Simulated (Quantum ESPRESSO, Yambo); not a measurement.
# FeS2 (Marcasite): G0W0 with Yambo, start to end, part 2 of 3

Wanted: ground state, empty states, screening and self-energy for FeS2 (Marcasite).

Quantum ESPRESSO 7.5 and Yambo 5.3.0; PBE and many-body steps on it, plane waves. Known limits of the many-body steps: not at the basis limit; no spin polarisation; d states lean on the start; coarse k mesh.

So far. Step 2 (Ground state): The gap is indirect, with the least direct gap 0.29 eV higher. Step 3 (Bands along the symmetry lines): The gap is 0.787 eV, −0.050 eV from the run before at this level.

The database entry behind the starting cell differs from later determinations by our own check (an axis about 0.6 % short against later determinations), so it need not match the best structure at ambient conditions.

## 4. Empty states on the mesh, 4×2×4 mesh, 364 bands

Level of this step: DFT, PBE, plane waves, norm-conserving pseudopotentials (Quantum ESPRESSO).

The sums over transitions need many empty states on a uniform mesh; this step solves for them.

pw.in

```
&control
  calculation = 'nscf'
  prefix = 'x'
  outdir = 'o'
  pseudo_dir = 'pseudo'
/
&system
  ibrav = 0
  nat = 6
  ntyp = 2
  ecutwfc = 82.0
  nbnd = 364
  force_symmorphic = .true.
/
&electrons
  conv_thr = 1e-9
  electron_maxstep = 80
  diago_full_acc = .true.
  diago_thr_init = 5e-6
/
ATOMIC_SPECIES
  Fe 55.845 Fe.upf
  S 32.06 S.upf
CELL_PARAMETERS angstrom
  4.4400000000 0.0000000000 0.0000000000
  0.0000000000 5.3900000000 0.0000000000
  0.0000000000 0.0000000000 3.3700000000
ATOMIC_POSITIONS crystal
  Fe 0.0000000000 0.0000000000 0.0000000000
  Fe 0.5000000000 0.5000000000 0.5000000000
  S 0.2030000000 0.3750000000 0.0000000000
  S 0.2970000000 0.8750000000 0.5000000000
  S 0.7970000000 0.6250000000 0.0000000000
  S 0.7030000000 0.1250000000 0.5000000000
K_POINTS automatic
  4 2 4 0 0 0
```

The run is started by

```sh
$ OMP_NUM_THREADS=1 mpirun -n 4 pw.x -nk 4 -in pw.in > pw.out
```

Log:

```text
[banner, memory and clock lines left out]
Program PWSCF v.7.5 starts

     Atomic positions and unit cell read from directory:
     o/x.save/

     Message from routine setup:
     using ibrav=0 with symmetry is DISCOURAGED, use correct ibrav instead

     G-vector sticks info

     bravais-lattice index     =            0
     lattice parameter (alat)  =       8.3904  a.u.
     unit-cell volume          =     544.2497 (a.u.)^3
     number of atoms/cell      =            6
     number of atomic types    =            2
     number of electrons       =        56.00
     number of Kohn-Sham states=          364
     kinetic-energy cutoff     =      82.0000  Ry
     charge density cutoff     =     328.0000  Ry
     Exchange-correlation= PBE
                           (   1   4   3   4   0   0   0)

     celldm(1)=   8.390384  celldm(2)=   0.000000  celldm(3)=   0.000000
     celldm(4)=   0.000000  celldm(5)=   0.000000  celldm(6)=   0.000000

     crystal axes: (cart. coord. in units of alat)
               a(1) = (   1.000000   0.000000   0.000000 )
               a(2) = (   0.000000   1.213964   0.000000 )
               a(3) = (   0.000000   0.000000   0.759009 )

     reciprocal axes: (cart. coord. in units 2 pi/alat)
               b(1) = (  1.000000  0.000000  0.000000 )
               b(2) = (  0.000000  0.823748  0.000000 )
               b(3) = (  0.000000  0.000000  1.317507 )
     Pseudo is Norm-conserving + core correction, Zval = 16.0
     Generated using ONCVPSP code by D. R. Hamann
     Using radial grid of 1426 points,  6 beta functions with:
     Pseudo is Norm-conserving + core correction, Zval =  6.0
     Generated using ONCVPSP code by D. R. Hamann
     Using radial grid of 1146 points,  6 beta functions with:
     Fe               16.00    55.84500     Fe( 1.00)
     S                 6.00    32.06000     S ( 1.00)

      4 Sym. Ops., with inversion, found

   Cartesian axes

     site n.     atom                  positions (alat units)
         1        Fe     tau(   1) = (   0.0000000   0.0000000   0.0000000  )
         2        Fe     tau(   2) = (   0.5000000   0.6069820   0.3795045  )
         3        S      tau(   3) = (   0.2030000   0.4552365   0.0000000  )
         4        S      tau(   4) = (   0.2970000   1.0622185   0.3795045  )
         5        S      tau(   5) = (   0.7970000   0.7587275   0.0000000  )
         6        S      tau(   6) = (   0.7030000   0.1517455   0.3795045  )

     number of k points=    18
                       cart. coord. in units 2pi/alat
        k(    1) = (   0.0000000   0.0000000   0.0000000), wk =   0.0625000
        k(    2) = (   0.0000000   0.0000000   0.3293769), wk =   0.1250000
        k(    3) = (   0.0000000   0.0000000  -0.6587537), wk =   0.0625000
[...]
[... 6 further rows ...]
        k(   17) = (  -0.5000000  -0.4118738   0.3293769), wk =   0.1250000
        k(   18) = (  -0.5000000  -0.4118738  -0.6587537), wk =   0.0625000

     Dense  grid:    54623 G-vectors     FFT dimensions: (  50,  60,  40)

     The potential is recalculated from file :
     o/x.save/charge-density

     Starting wfcs are   36 randomized atomic wfcs +  328 random wfcs

     Band Structure Calculation

     End of band structure calculation

          k = 0.0000 0.0000 0.0000 (  6807 PWs)   bands (ev):

   -73.9049 -73.9046 -40.0984 -40.0975 -39.9713 -39.9712 -39.9165 -39.9156
    -4.1002  -1.6923   0.1407   0.8723   5.0422   6.5173   7.1523   7.7332
     8.5072   8.6394   8.9661   9.1154   9.2920  11.2935  11.3015  11.5892
[...]
[... 34 further rows ...]
[...]
145.7033 145.7040 146.0509 146.1379

          k = 0.0000 0.0000 0.3294 (  6814 PWs)   bands (ev):

[...]
[... 34 further rows ...]
[...]
147.0546 147.3634 147.4202 147.9203

          k = 0.0000 0.0000-0.6588 (  6846 PWs)   bands (ev):

[...]
41.4231  41.4231  42.2441  42.2441  42.8746  42.8746  44.1644  44.1644
     [... 34 further rows ...]
   145.2388 145.2388 145.8795 145.8795 145.9682 145.9682 146.7881 146.7881
   148.3220 148.3220 148.5680 148.5680

          k = 0.0000-0.4119 0.0000 (  6806 PWs)   bands (ev):

     [... further k-points ...]

     highest occupied, lowest unoccupied level (ev):    12.7389   13.5674

     XML data file, pseudopotentials, collected wavefunctions
```

Wall time 2.5 min (4 MPI ranks of Intel Xeon 6975P-C (Granite Rapids), shared host); peak memory 1.1 GiB.

Numbers from this step:

```
gap                                                           : 0.8285 eV
k of the valence top                                          : 0.25, 0, 0.25
k of the conduction bottom                                    : 0, -0.5, -0.5
least direct gap                                              : 1.171 eV
k points computed                                             : 18
lowest point of the top converged band, above the valence top : 133.3991 eV
```

On this mesh the gap is 0.829 eV.

## 5. Conversion and set-up

This step: Yambo 5.3.0; conversion and set-up on PBE, plane waves, norm-conserving pseudopotentials.

The states are converted to the many-body program's format and the q mesh is built.

The run is started by

```sh
$ (cd o/x.save; p2y > p2y.log; mv SAVE ../..); yambo > setup.log
```

Log:

```text
 Yambo, version 5.3.0

 [02] CORE Variables Setup
 =========================

  [02.01] Unit cells
  ==================

  Cell kind             :  Unknown
  Atoms in the cell     :  Fe  S
  number of Fe atoms    :  2
  number of S  atoms    :   4

  List of atomic masses
  Mass of Fe    :  55.84500
  Mass of S     :  32.06000

  List of atomic coordinates    : [cc]
  Fe1       :  0.000000  0.000000  0.000000  order 1
  Fe2       :  4.195192  5.092812  3.184189  order 2
  S1       :  1.703248  3.819609  0.000000  order 3
  S2       :  2.491944  8.912421  3.184189  order 4
  S3       :  6.687136  6.366015  0.000000  order 5
  S4       :  5.898440  1.273203  3.184189  order 6

  Alat factors          :   8.39038  10.18562   6.36838 [a.u.]
  Direct lattice volume :  544.2497 [a.u.]
  Direct lattice vectors:  A[ 1 ]  A[ 2 ]  A[ 3 ]
   A[ 1 ]:  1.000000  0.000000  0.000000  [iru]
   8.390384  0.000000  0.000000  [cc]
   A[ 2 ]:  0.000000  1.000000  0.000000  [iru]
    0.00000  10.18562   0.00000  [cc]
   A[ 3 ]:  0.000000  0.000000  1.000000  [iru]
   0.000000  0.000000  6.368377  [cc]

  Recip. lattice volume :  0.455765 [a.u.]
  Recip. lattice vectors:  B[ 1 ]  B[ 2 ]  B[ 3 ]
   B[ 1 ]:  1.000000  0.000000  0.000000  [iku]
   0.748856  0.000000  0.000000  [cc]
   B[ 2 ]:  0.000000  1.000000  0.000000  [iku]
   0.000000  0.616868  0.000000  [cc]
   B[ 3 ]:  0.000000  0.000000  1.000000  [iku]
   0.000000  0.000000  0.986623  [cc]

  [02.02] Symmetries
  ==================

  Inversion symmetry    : yes
  Spatial inversion     : yes
  Inversion index       :  3
  K-space Time-reversal : no
  Magnetic symmetries   : no
  Group table correct   : yes
  Symmetries units      :  [cc]

   [S 1]:  1.000000  0.000000  0.000000  0.000000  1.000000  0.000000  0.000000  0.000000  1.000000
   [S 2]: -1.000000  0.000000  0.000000  0.000000 -1.000000  0.000000  0.000000  0.000000  1.000000
   [S 3]: -1.000000  0.000000  0.000000  0.000000 -1.000000  0.000000  0.000000  0.000000 -1.000000
   [S 4]:  1.000000  0.000000  0.000000  0.000000  1.000000  0.000000  0.000000  0.000000 -1.000000

  [02.03] Reciprocal space
  ========================

  nG shells         :   7473
  nG charge         :   54623
  nG WFs            :   8413
  nC WFs            :   6852
  G-vecs. in first 80 shells:  [ Number ]
    1   3   5   9  11  15  17  21  29
    33   35   39   43   51   55   57   65   69
    71   75   79   83   87   95  103  111  113
[...]
365   373   377   385   389   397   405   409
  ...
  Shell energy in first 80 shells:  [ mHa ]
[...]
4676.54      4722.61      4756.58      4780.79      4851.06      4972.99      4991.06      5036.97      5141.46
    5163.25      5231.43      5243.29      5247.33      5271.45      5421.85      5501.98      5523.68      5567.74
[...]
K [14]         [rlu]: -0.500000  0.000000  0.250000
         WF components:   6842
  [... 3 further k-points ...]
  K [18]         [rlu]: -0.500000 -0.500000 -0.500000
         WF components:   6824

  [02.05] Energies & Occupations
  ==============================

  [X] === General ===
  [X] Electronic Temperature                        :  0.000000  0.000000 [eV K]
  [X] Bosonic    Temperature                        :  0.000000  0.000000 [eV K]
  [X] Finite Temperature mode                       : no
  [X] El. density                                   :  0.69436E+24 [cm-3]
  [X] Fermi Level                                   :  12.73885 [eV]

  [X] === Gaps and Widths ===
  [X] Conduction Band Min                           :  0.828547 [eV]
  [X] Valence Band Max                              :  0.000000 [eV]
  [X] Filled Bands                                  :  28
  [X] Empty Bands                                   :    29   364
  [X] Direct Gap                                    :  1.171307 [eV]
  [X] Direct Gap localized at k                     :   6
  [X] Indirect Gap                                  :  0.828547 [eV]
  [X] Indirect Gap between kpts                     :   8   6
  [X] Last valence band width                       :  0.925234 [eV]
  [X] 1st conduction band width                     :  0.947486 [eV]

  E @ K [ 1]:  [eV]
  -86.64370 -86.64347 -52.83722 -52.83633 -52.71018 -52.71003 -52.65535 -52.65448
[...]
occ @ K [ 1]
[...]
E @ K [ 2]:  [eV]
[...]
occ @ K [ 2]
[...]
E @ K [ 3]:  [eV]
[...]
occ @ K [ 3]
[...]
E @ K [ 8]:  [eV]
[...]
occ @ K [ 8]
[...]
E @ K [ 9]:  [eV]
[...]
occ @ K [ 9]
[...]
E @ K [10]:  [eV]
[...]
occ @ K [10]
[...]
E @ K [11]:  [eV]
[...]
occ @ K [11]
[...]
E @ K [12]:  [eV]
[...]
occ @ K [12]
[...]
E @ K [13]:  [eV]
[...]
occ @ K [13]
[...]
E @ K [14]:  [eV]
[...]
occ @ K [14]
[...]
[... 3 further k-points ...]
  E @ K [18]:  [eV]
[...]
occ @ K [18]
[...]
0.000000  0.000000  0.000000  0.000000  0.000000  0.000000  0.000000  0.000000
   0.000000  0.000000  0.000000  0.000000  0.000000  0.000000  0.000000  0.000000

 [03] Transferred momenta grid and indexing
 ==========================================

 IBZ Q-points                                      :  18
 BZ  Q-points                                      :   32

 K/Q-points units:
 rlu = crystal or reduced units; cc = cartesian coordinates; iku = interal k-units

 Q [ 1]         [rlu]:  0.000000  0.000000  0.000000
 Q [ 2]         [rlu]:  0.000000  0.000000  0.250000
 Q [ 3]         [rlu]:  0.000000  0.000000 -0.500000
[...]
Q [ 8]         [rlu]:  0.250000  0.000000  0.250000
 Q [ 9]         [rlu]:  0.250000  0.000000 -0.500000
 Q [10]         [rlu]:  0.250000 -0.500000  0.000000
     [... 6 further rows ...]
 Q [17]         [rlu]: -0.500000 -0.500000  0.250000
 Q [18]         [rlu]: -0.500000 -0.500000 -0.500000

  [03.01] X indexes
  =================

   [03.01.01] Sigma indexes
   ========================

 [06] Game Over & Game summary
```

[end of part 2 of 3]

[Paths, hosts, dates, memory and timing lines, banners, echoed tables and standing remarks are left out of the program output.]

[Logs are printed without paths, hosts, clocks, repeated set-up lines and the standing remarks that a program may print on its own settings, such as how far it seeks lower states.]

[Runs of the session that timed out or met a known fault of the program may be left out.]

[Hosts, paths, dates, database ids (printed as entryN), source tags and the programs' standing remarks are cut or masked in the printed files.]
